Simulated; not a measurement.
# EuNbO3: unfolded bands

Wanted: the spectral function A(k,E) of EuNbO3 along the parent's path. Spin–orbit coupling is left out of the bands unless a step names it.

Method: DFT, LDA+U, plane-wave PAW, default files, scalar-relativistic.

### Step 1. The starting structure

The structure is orthorhombic, space group Imma (No. 74). Conventional cell: a = 5.682 Å, b = 8.031 Å, c = 5.692 Å, α = 90.00°, β = 90.00°, γ = 90.00°. Eu has 12 O at 2.72 to 2.97 Å nearest. Nb has 6 O at 2.01 to 2.02 Å nearest. Nearest to O lie 2 Nb at 2.02 Å and 4 Eu at 2.74 to 2.95 Å. Nearest to O lie 2 Nb at 2.01 Å and 4 Eu at 2.72 to 2.97 Å. Farther neighbours and most contacts between anions are not listed.

Structure file:

```cif
data_structure
_symmetry_space_group_name_H-M 'Imma'
_symmetry_Int_Tables_number 74
_cell_length_a 5.6818
_cell_length_b 8.0313
_cell_length_c 5.6921
_cell_angle_alpha 90.000
_cell_angle_beta 90.000
_cell_angle_gamma 90.000
_cell_volume 259.75
loop_
_atom_site_label
_atom_site_type_symbol
_atom_site_symmetry_multiplicity
_atom_site_Wyckoff_symbol
_atom_site_fract_x
_atom_site_fract_y
_atom_site_fract_z
_atom_site_occupancy
Eu1 Eu 4 e 0.50000 0.25000 0.50140 1
Nb1 Nb 4 b 0.50000 0.00000 0.00000 1
O1 O 8 g 0.75000 0.98200 0.25000 1
O2 O 4 e 0.00000 0.75000 0.52400 1
```

### Step 2. Unfolding onto the small cell

The supercell folds the bands of 2 small cells together. Projecting each state on the small cell's wave vectors undoes that and gives the initial-state part of what angle-resolved photoemission maps, without matrix elements.

Input file input.yaml:

```yaml
crystal:
  lattice:
    - [-2.84091, 4.015665, 2.84605]
    - [2.84091, -4.015665, 2.84605]
    - [2.84091, 4.015665, -2.84605]
  atoms:
    - { symbol: Eu, position: [0.7514, 0.0014, 0.75], spin: 7.0 }
    - { symbol: Eu, position: [0.2486, 0.9986, 0.25], spin: 7.0 }
    - { symbol: Nb, position: [0.0, 0.5, 0.5] }
    - { symbol: Nb, position: [0.5, 0.5, 0.0] }
    - { symbol: O, position: [0.232, 0.0, 0.732] }
    - { symbol: O, position: [0.768, 0.5, 0.768] }
    - { symbol: O, position: [0.768, 0.0, 0.268] }
    - { symbol: O, position: [0.232, 0.5, 0.232] }
    - { symbol: O, position: [0.274, 0.524, 0.75] }
    - { symbol: O, position: [0.726, 0.476, 0.25] }
magnetization:
  spin_polarized: true
kpoints:
  mp_grid: { grid: [6, 6, 6] }
  band_path:
    path:
      - [[0.0, 0.0, 0.0], [0.5, -0.5, 0.5], [0.375124, -0.375124, 0.624876]]
      - [[-0.375124, 0.375124, 0.375124], [0.0, 0.0, 0.0], [0.375577, 0.375577, -0.375577]]
      - [[0.624423, -0.375577, 0.375577], [0.5, -0.5, 0.5]]
      - [[0.0, 0.0, 0.0], [0.0, 0.5, 0.0], [0.25, 0.25, 0.25], [0.5, 0.0, 0.0], [0.0, 0.0, 0.0]]
    npoints: 5
scf:
  occupations: { method: fermi_dirac, width: 0.02 }
  n_extra_bands: 10
hamiltonian:
  xc: lda
  pseudopotentials: { kind: paw }
  hubbard: [{ species: Eu, l: f, u_eff: 6 }]
output:
  forces: true
  stress: true
  dos:
    projected: true
    de: 0.05
    e_range: [-30, 12]
    nscf_kmesh: { grid: [10, 10, 10] }
  fatbands: true
  eigenstates:
    kpoints:
      - [0.0, 0.0, 0.0]
      - [0.06244175, -0.06244175, 0.06244175]
      - [0.1248835, -0.1248835, 0.1248835]
      - [0.18732525, -0.18732525, 0.18732525]
      - [0.249767, -0.249767, 0.249767]
      - [0.31220875, -0.31220875, 0.31220875]
      # [... 46 more points ...]
      - [-0.37450375, 0.000699, 0.37357175]
      - [-0.43703288, 0.000699, 0.43610087]
    e_range: [-9.0, 7.0]
    unfold: { supercell_matrix: [[0, 1, 1], [1, -1, 0], [0, 1, -1]] }
```

Run with:

```console
$ dft run input.yaml --threads 4 --pin off --max-ram 10240MiB --backend cpu --events-out ev --progress --plain --runs-dir out
```

Numbers of over 12 decimals in the logs are rounded to 6 here.

The program printed:

```text
Warning: the band count 58 (scf.n_extra_bands) hosts the net moment |M| = 14.0000 μB (N_el = 96) but caps the reachable moment at 2·n_bands − N_el = 20.0000 μB, below the 66 bands that the automatic rule leaves for it — a moment growing past the seed, or the majority channel's smearing tail, pins there with fewer empty majority states than that count leaves; raise or omit scf.n_extra_bands unless the cap is intended
Eu: projections on atomic orbitals take those of the free atom [Kr 4d10] 4f7 5s2 5p6 5d0 6s2, of charge +0.00 (hamiltonian.pseudopotentials.projection_atoms); the dataset's partial waves leave at most 1.0e-3 of an orbital's norm unspanned inside its sphere
Nb: projections on atomic orbitals take those of the free atom [Ar 3d10] 4s2 4p6 4d4 5s1, of charge +0.00 (hamiltonian.pseudopotentials.projection_atoms); the dataset's partial waves leave at most 4.9e-6 of an orbital's norm unspanned inside its sphere
O: projections on atomic orbitals take those of the free atom [He] 2s2 2p4, of charge +0.00 (hamiltonian.pseudopotentials.projection_atoms); the dataset's partial waves leave at most 1.9e-8 of an orbital's norm unspanned inside its sphere
scf.n_extra_bands = 10 over 48 filled bands (N_el = 96.0): the run solves 58 bands
Engine: dft, aarch64-unknown-linux-gnu
Pseudopotentials: kind: paw
Pseudopotential: Eu, paw, valence charge 17, recommended cutoff 420 eV (normal), Eu.paw
Pseudopotential: Nb, paw, valence charge 13, recommended cutoff 420 eV (normal), Nb.paw
Pseudopotential: O, paw, valence charge 6, recommended cutoff 420 eV (normal), O.paw
Functional definition: SPW92
  exchange = slater_x
  correlation = pw_c
Crystal: 10 atoms, lattice volume = 129.873 Å³
Basis set: ecut = 420 eV, 2637 PW (Γ)
Bands: 70, of which v1, the nominal top of the filled ones, is band 48 counted from 1 (47 counted from 0)
Symmetry: 8 space group operations
Space group: Imma (ITA 74), of the structure as read, at distance tolerance 5.1e-5 Å
Magnetic group: BNS 74.554 (UNI 652), of the structure as read, at distance tolerance 5.1e-5 Å
k-points: 46 of 216
Non-local potential: Eu, projectors of the file, l = 0: 3, l = 1: 2, l = 2: 2, l = 3: 3
Non-local potential: Nb, projectors of the file, l = 0: 3, l = 1: 2, l = 2: 2, l = 3: 1
Non-local potential: O, projectors of the file, l = 0: 2, l = 1: 2, l = 2: 1
PAW form: soft (Blöchl's): semilocal exchange-correlation on the pseudo side does not see the compensation charge
PAW frozen core: Eu, regenerated for the run's functional, and the local potential with it (the file was generated under x = pbe(κ = 0.804, μ = 0.219515), c = pbe(β = 0.066725))
PAW frozen core: Nb, regenerated for the run's functional, and the local potential with it (the file was generated under x = pbe(κ = 0.804, μ = 0.219515), c = pbe(β = 0.066725))
PAW frozen core: O, regenerated for the run's functional, and the local potential with it (the file was generated under x = pbe(κ = 0.804, μ = 0.219515), c = pbe(β = 0.066725))
PAW one-centre angular grid: Eu, 590 points (default); XC on 64 Gauss nodes
PAW one-centre angular grid: Nb, 590 points (default); XC on 64 Gauss nodes
PAW one-centre angular grid: O, 110 points (default); XC on 64 Gauss nodes
Initial density: superposition of atomic densities (chi_scale 0.1, normalization cell, long waves kept (reshape's long-wave potential 0.01 eV rms))
Initial wavefunctions: pseudopotential atomic-orbital guess
Functional: x = slater, c = lda
SCF iter   1: F=—  HF=-29359.950503 eV  |F-HF|=—  |Δ(HF+E_count)|=         —  Δρ=4.79e-2 (↑4.79e-2 ↓4.21e-2)  dr2=7.97e0  dr2_m=7.71e-1  M=13.341 μB ∫|m|=13.720 μB  β_m=0.30  ethr=3.10e-3  ⟨swp⟩=6.0  Hψ=22830  notcnv=0  defer=238
preconditioner: auto → Kerker (q_TF=auto, 2.594 Å⁻¹)  [metal: Δε(μ)=0.016 eV  Ē_g=14.138 eV  σ=0.020 eV  W_gap=0.19  n_scr=46 (ndim 8)  ℏωp=28.4 eV  f_vac=0.000  D(μ)=4.87/eV (n_scr^D=50)]
spin=Collinear: Kerker preconditioning applied to the charge; magnetization (m = ρ↑ − ρ↓) channel mixes plain (no charge-response kernel on spin).
SCF iter   2: F=—  HF=-29359.592296 eV  |F-HF|=—  |Δ(HF+E_count)|=   3.58e-1  Δρ=3.41e-2 (↑3.41e-2 ↓2.70e-2)  dr2=3.23e0  dr2_m=4.05e-1  M=13.584 μB ∫|m|=13.851 μB  β_m=0.52  ethr=3.10e-3  ⟨swp⟩=3.3  Hψ=11341  notcnv=0  defer=1
SCF iter   3: F=—  HF=-29361.101872 eV  |F-HF|=—  |Δ(HF+E_count)|=    1.51e0  Δρ=1.67e-2 (↑1.67e-2 ↓8.61e-3)  dr2=4.88e-1  dr2_m=6.40e-2  M=13.905 μB ∫|m|=14.169 μB  β_m=0.75  ethr=3.10e-3  ⟨swp⟩=3.5  Hψ=15412  notcnv=0  defer=1
SCF iter   4: F=—  HF=-29361.598068 eV  |F-HF|=—  |Δ(HF+E_count)|=   4.96e-1  Δρ=4.84e-3 (↑4.84e-3 ↓3.47e-3)  dr2=4.62e-2  dr2_m=7.37e-3  M=13.941 μB ∫|m|=14.219 μB  β_m=0.72  ethr=5.08e-4  ⟨swp⟩=5.1  Hψ=16926  notcnv=0  defer=20
SCF iter   5: F=—  HF=-29361.607006 eV  |F-HF|=—  |Δ(HF+E_count)|=   8.94e-3  Δρ=1.20e-3 (↑1.16e-3 ↓1.20e-3)  dr2=8.64e-3  dr2_m=2.77e-4  M=13.930 μB ∫|m|=14.217 μB  β_m=0.71  ethr=4.82e-5  ⟨swp⟩=5.2  Hψ=13140  notcnv=0  defer=16
SCF iter   6: F=—  HF=-29361.612767 eV  |F-HF|=—  |Δ(HF+E_count)|=   5.76e-3  Δρ=1.93e-3 (↑1.93e-3 ↓7.71e-4)  dr2=6.31e-3  dr2_m=1.10e-3  M=13.925 μB ∫|m|=14.214 μB  β_m=0.85  ethr=9.00e-6  ⟨swp⟩=3.8  Hψ=13807  notcnv=0  defer=7
SCF iter   7: F=—  HF=-29361.616955 eV  |F-HF|=—  |Δ(HF+E_count)|=   4.19e-3  Δρ=2.93e-4 (↑2.93e-4 ↓2.53e-4)  dr2=8.54e-4  dr2_m=3.18e-6  M=13.923 μB ∫|m|=14.212 μB  β_m=0.92  ethr=6.57e-6  ⟨swp⟩=3.3  Hψ=12552  notcnv=0  defer=2
SCF iter   8: F=—  HF=-29361.616734 eV  |F-HF|=—  |Δ(HF+E_count)|=   2.21e-4  Δρ=9.55e-5 (↑9.55e-5 ↓8.05e-5)  dr2=7.76e-5  dr2_m=3.40e-7  M=13.923 μB ∫|m|=14.214 μB  β_m=0.96  ethr=8.89e-7  ⟨swp⟩=3.0  Hψ=10640  notcnv=0  defer=1
Bands: 58, of which v1, the nominal top of the filled ones, is band 48 counted from 1 (47 counted from 0)
Initial density: handed on by an earlier stage of this run
iter 1 solved again at ethr=8.16e-8 eV; its pass at ethr=1.04e-6 eV (dr2=7.83e-5 eV) is discarded
SCF iter   1: F=—  HF=-29361.616741 eV  |F-HF|=—  |Δ(HF+E_count)|=         —  Δρ=1.05e-4 (↑1.05e-4 ↓8.18e-5)  dr2=9.03e-5  dr2_m=8.68e-7  M=13.923 μB ∫|m|=14.214 μB  ethr=8.16e-8  ⟨swp⟩=2.4  Hψ=41923  notcnv=0
iteration 1: the SCF starts in the orbital order of the open f shells that the search before it chose, by its bands or by converging an SCF in each of two, with that order's moments; no other order was found more than 0.2 meV higher (one found slightly lower counts as degenerate)
preconditioner: auto → Kerker (q_TF=auto, 2.594 Å⁻¹)  [metal: Δε(μ)=0.034 eV  Ē_g=12.485 eV  σ=0.020 eV  W_gap=0.40  n_scr=46 (ndim 8)  ℏωp=28.4 eV  f_vac=0.000  D(μ)=3.89/eV (n_scr^D=26)]
spin=Collinear: Kerker preconditioning applied to the charge; magnetization (m = ρ↑ − ρ↓) channel mixes plain (no charge-response kernel on spin).
SCF iter   2: F=—  HF=-29361.616770 eV  |F-HF|=—  |Δ(HF+E_count)|=         —  Δρ=1.88e-4 (↑1.88e-4 ↓1.17e-4)  dr2=1.75e-4  dr2_m=5.64e-6  M=13.925 μB ∫|m|=14.213 μB  β_m=0.30  ethr=8.16e-8  ⟨swp⟩=3.2  Hψ=11072  notcnv=0
Mixer restart at iter 2: flushing history
SCF iter   3: F=—  HF=-29361.616745 eV  |F-HF|=—  |Δ(HF+E_count)|=   2.50e-5  Δρ=8.61e-5 (↑8.61e-5 ↓7.54e-5)  dr2=7.71e-5  dr2_m=6.62e-7  M=13.925 μB ∫|m|=14.213 μB  β_m=0.42  ethr=8.16e-8  ⟨swp⟩=2.1  Hψ=8158  notcnv=0
SCF iter   4: F=—  HF=-29361.616728 eV  |F-HF|=—  |Δ(HF+E_count)|=   1.69e-5  Δρ=3.82e-5 (↑3.19e-5 ↓3.82e-5)  dr2=2.15e-5  dr2_m=3.76e-8  M=13.925 μB ∫|m|=14.213 μB  β_m=0.61  ethr=8.03e-8  ⟨swp⟩=2.0  Hψ=7163  notcnv=0
SCF iter   5: F=—  HF=-29361.616720 eV  |F-HF|=—  |Δ(HF+E_count)|=   8.54e-6  Δρ=1.77e-5 (↑1.77e-5 ↓1.50e-5)  dr2=1.55e-6  dr2_m=4.55e-8  M=13.925 μB ∫|m|=14.213 μB  β_m=0.80  ethr=2.24e-8  ⟨swp⟩=2.3  Hψ=8151  notcnv=0
SCF iter   6: F=—  HF=-29361.616720 eV  |F-HF|=—  |Δ(HF+E_count)|=   1.14e-8  Δρ=9.03e-6 (↑8.92e-6 ↓9.03e-6)  dr2=3.61e-7  dr2_m=3.20e-9  M=13.925 μB ∫|m|=14.213 μB  β_m=0.73  ethr=1.61e-9  ⟨swp⟩=2.2  Hψ=8429  notcnv=0
SCF iter   7: F=-29361.616720 eV  HF=-29361.616720 eV  |F-HF|=2.48e-8  |Δ(HF+E_count)|=   8.76e-8  Δρ=3.08e-6 (↑3.08e-6 ↓2.88e-6)  dr2=3.87e-8  dr2_m=5.54e-10  M=13.925 μB ∫|m|=14.213 μB  ethr=1.04e-10  ⟨swp⟩=5.1  Hψ=24755  notcnv=0
SCF 1 converged in 7 iterations: F = -29361.616720 eV  dr2 = 3.87e-8
  greatest PAW one-centre occupation: 1.000 electrons in one spin orbital (limit 2), on the Eu atom at site 1 (counted from 0), in its partial waves of l = 0
NSCF: frozen V_eff on 49 k-points
NSCF: frozen V_eff on 171 k-points
[...]
SCF converged after 15 iterations (8 of them in the search for the orbital order of the open f shells)
Magnetization: 13.9246 μB (54.9623 up, 41.0377 down)
Absolute magnetization: 14.2126 μB (∫|ρ↑−ρ↓|, with the PAW one-centre terms)
Spin contamination: 0.1150 ħ² per cell (⟨S²⟩ above its minimum at these occupations)
Per-site moments (μB) at R_I (Å): [(6.821711, 1.12093102275), (6.821711, 1.12093102275), (-0.016072, 0.830146), (-0.016072, 0.830146), (-0.015135, 0.831532), (-0.015135, 0.831532), (-0.015135, 0.831532), (-0.015135, 0.831532), (-0.015139, 0.830146), (-0.015139, 0.830146)]
Free energy (F): -29361.616720 eV
Harris-Foulkes:  -29361.616720 eV  (|F-HF|=2.48e-8)
Internal energy: -29361.611419 eV  (E = F + TS)
E sigma→0 (E₀):  -29361.614069 eV
Entropy (-TS):   -0.005301 eV (-0.530 meV/atom)
Fermi energy:    14.828002 eV
--- Per-component energies (eV) ---
  E_band       = -77.410768
  E_kinetic    = 2537.706581
  E_local      = -6557.023512  (includes V_loc(G=0)·N_el)
  E_nonlocal   = 1521.882572
  E_hartree    = 2380.507686
  E_xc         = -1135.467609
  E_vxc        = -1390.051991  (∫ρ·V_xc dr)
  E_hubbard    = 0.236445  (on-site DFT+U / exact-exchange correction)
  E_vhub       = -41.524446  (the Hubbard potential's part of the band-sum identity)
  E_paw        = -19199.663514  (= ΣΔE_a)
  E_vpaw       = -909.433677  (= ΣTr[D̂ρ^β])
  E_aug_tail   = 0.014974  (compensation charges beyond the density's cutoff)
  E_ewald      = -8913.507737
  E_core_change = 3.702694  (= ΣΔE_core)
  E_smearing   = -0.005301  (= −TS)
  E_closure    = 0.000000  (closes the sum)
  Σ components = -29361.616720   (vs F -29361.616720, Δ=0.00e0)
--- Forces (eV/Å), atoms counted from 1 ---
  atom   1  Eu     0.00000000     0.00000000     0.08447805
  atom   2  Eu     0.00000000     0.00000000    -0.08447805
  atom   3  Nb     0.00000000     0.00000000     0.00000000
  atom   4  Nb     0.00000000     0.00000000     0.00000000
  atom   5  O      0.00000000     0.14810009     0.00000000
  atom   6  O      0.00000000    -0.14810009     0.00000000
  atom   7  O      0.00000000    -0.14810009     0.00000000
  atom   8  O      0.00000000     0.14810009     0.00000000
  atom   9  O      0.00000000     0.00000000     0.35006840
  atom  10  O      0.00000000     0.00000000    -0.35006840
  max |Σ_I F_I| component: 0.00e0 eV/Å
--- Stress (GPa, compression-positive) ---
       -5.853392       0.000000       0.000000
        0.000000      -5.947092       0.000000
        0.000000       0.000000      -5.975979
  P = ⅓ Tr σ = -5.9255 GPa (-59.255 kbar)
--- Band table (eV; the first three rows and the last of 92) ---
  k-point 0 ↑: bands = [... 44 lower, 12.2459, 12.2753, 12.2779, 12.2813, 12.3935, 12.4129, 12.4288, 12.4589, ... 6 higher]
  k-point 1 ↑: bands = [... 44 lower, 12.2281, 12.2345, 12.2470, 12.2537, 12.3204, 12.3242, 12.3526, 12.3570, ... 6 higher]
  k-point 2 ↑: bands = [... 44 lower, 12.1639, 12.1823, 12.1841, 12.2039, 12.2073, 12.2114, 12.2302, 12.2399, ... 6 higher]
  k-point 45 ↓: bands = [... 44 lower, 16.1467, 17.0611, 17.8328, 18.2440, 18.2461, 18.3328, 19.0262, 19.2423, ... 6 higher]
Occupation matrices written to <dir>
```

Run time: 75 s. Hardware: 4 threads of Arm Neoverse V2, shared host; peak memory 2 GiB.

In the SCF lines HF is the Harris–Foulkes energy and dr2 the Hartree energy of the density residual, in eV; the loop may stop once dr2 is under the threshold and the program's other checks hold. Hψ counts applications of the Hamiltonian.

This step gave:

* free energy: -29361.6167 eV
* energy at zero smearing: -29361.6141 eV
* smearing term TS: 0.005301 eV
* Fermi energy: 14.83 eV
* magnetization: 13.92 μB
* absolute magnetization: 14.21 μB
* symmetry operations: 8
* pressure: -5.925 GPa
* zero of energy: Fermi level
* share of occupied states in no projected shell: 0.0032 of the occupied states in the window
* DOS at the Fermi level: 2.588 states/eV/cell

A(k,E), total, spin up over k along the path and E. Zero: Fermi level.

Ten even steps from '0' (0.0 eV⁻¹) to '9' (11.7 eV⁻¹), each cell a mean:
```
001000000011000020000000000000
001000000002000200000000000000
010001000001100200000000000000
011110000000202000000000000000
410000000000042000000000000000
000000000000000000000000000000
421111110111243211222111122110
799989999999978999988999988999
011222111111100111111111211111
000000000000000000000000000000
100000011100010000022000012111
432221100011243112322310122200
010002211122201342000022100111
430001122212243100000002100013
124211111111212200000001200010
434653100012343310000001320010
011122322222101230000012210001
001000101012000132000022100121
000000000021000014311321012300
000000110120000002444310023100
000011123200000000233211123333
000000001000000000000000000011
```
Columns: k along the path (Å⁻¹) from 0 to 5.91 (not evenly spaced); rows upwards: E (eV) from -8.62 to 0.566.

A(k,E), total, spin dn over k along the path and E. Zero: Fermi level.

Ten even steps from '0' (0.0 eV⁻¹) to '9' (7.4 eV⁻¹), each cell a mean:
```
002000100021000030000000000000
002000000003000300000001000000
020001000002200300000000000000
120120000000414000000000100000
621100000000163000000000000000
000000000000000000000000000000
000000000000000000000000000000
000000000000000000000000000000
000000000000000000000000000000
000000000000000000000000000000
210000012100121000366300045222
654431110023465235311330221410
521113322333444642100035200032
362112344433434200000003200015
327432211123332300000001310010
455996111124545520000012630011
011123444433100361000024400113
001001111113000155100243100241
001001100031000025666631046400
000100110230000004533420024200
000122245400000000344222234455
000000012000000000011000011112
```
Columns: k along the path (Å⁻¹) from 0 to 5.91 (not evenly spaced); rows upwards: E (eV) from -8.62 to 0.566.

Electronic bands along the path, in eV, zero at the Fermi level; # counts the bands kept:

```
          point  up #33  up #34  up #35  up #36  down #19  down #20  down #21  down #22
              Γ   -1.32   -1.31   -1.25    0.99     -1.27     -1.26     -1.22      1.62
0.40 of the way   -1.13   -0.31   -0.28    1.60     -1.18     -0.31     -0.28      1.85
              X   -0.74    1.33    1.35    1.42     -0.99      1.29      1.33      1.40
0.40 of the way   -0.63    1.29    1.35    1.37     -0.86      1.25      1.34      1.34
             F0   -0.14    1.04    1.11    1.37     -0.30      0.97      1.09      1.39
     jump to Σ0   -0.14    1.04    1.11    1.37     -0.30      0.97      1.09      1.39
0.40 of the way   -0.06    0.07    0.33    1.23     -0.13      0.04      0.41      1.20
              Γ   -1.32   -1.31   -1.25    0.99     -1.27     -1.26     -1.22      1.62
0.40 of the way   -0.67   -0.55   -0.39    1.67     -0.70     -0.57     -0.34      1.83
             Λ0   -0.15    1.05    1.09    1.36     -0.31      1.02      1.03      1.40
     jump to G0   -0.15    1.05    1.09    1.36     -0.31      1.02      1.03      1.40
0.40 of the way   -0.51    1.23    1.30    1.35     -0.71      1.20      1.26      1.35
              X   -0.74    1.33    1.35    1.42     -0.99      1.29      1.33      1.40
      jump to Γ   -1.32   -1.31   -1.25    0.99     -1.27     -1.26     -1.22      1.62
0.40 of the way   -1.10   -0.34   -0.32    1.55     -1.15     -0.34     -0.32      1.98
              R   -0.73    1.24    1.28    1.49     -0.97      1.20      1.25      1.47
0.40 of the way   -0.52    1.19    1.23    1.39     -0.72      1.15      1.22      1.37
              W    0.36    0.36    1.29    1.29      0.26      0.26      1.30      1.30
0.40 of the way    0.44    0.44    1.10    1.16      0.36      0.36      1.13      1.16
              S    0.69    0.72    0.74    0.78      0.75      0.77      0.78      0.82
0.60 of the way   -0.80   -0.75   -0.71    1.47     -0.80     -0.73     -0.70      2.04
              Γ   -1.32   -1.31   -1.25    0.99     -1.27     -1.26     -1.22      1.62
```

Of the projections kept (Eu s, Eu d, Eu f, Nb s, Nb d, O s, O p, not projected), the largest for each band there; the rest of the weight can lie on other orbitals:

```
point     up #33     up #34     up #35     up #36   down #19   down #20   down #21   down #22
    Γ  Nb d 0.88  Nb d 0.89  Nb d 0.86  Eu d 0.88  Nb d 0.91  Nb d 0.91  Nb d 0.90  Eu d 0.62
    X  Nb d 0.91  Nb d 0.71  Nb d 0.69  Nb d 0.71  Nb d 0.99  Nb d 0.72  Nb d 0.71  Nb d 0.71
   F0  Nb d 0.84  Nb d 0.75  Nb d 0.71  Nb d 0.64  Nb d 0.86  Nb d 0.75  Nb d 0.72  Nb d 0.68
   Σ0  Nb d 0.84  Nb d 0.75  Nb d 0.71  Nb d 0.64  Nb d 0.86  Nb d 0.75  Nb d 0.72  Nb d 0.68
    Γ  Nb d 0.88  Nb d 0.89  Nb d 0.86  Eu d 0.88  Nb d 0.91  Nb d 0.91  Nb d 0.90  Eu d 0.62
   Λ0  Nb d 0.85  Nb d 0.70  Nb d 0.75  Nb d 0.65  Nb d 0.87  Nb d 0.72  Nb d 0.75  Nb d 0.68
```

[end of part 1 of 2]

[Logs are printed without paths, hosts, clocks, repeated set-up lines and the standing remarks that a program may print on its own settings, such as how far it seeks lower states.]

[Hosts, paths, dates, database ids (printed as entryN), source tags and the programs' standing remarks are cut or masked in the printed files.]

[Maps of the electrostatic potential energy from the program leave out the sawtooth potential of an applied field or a dipole correction, so their vacuum need not be flat; work functions include it.]
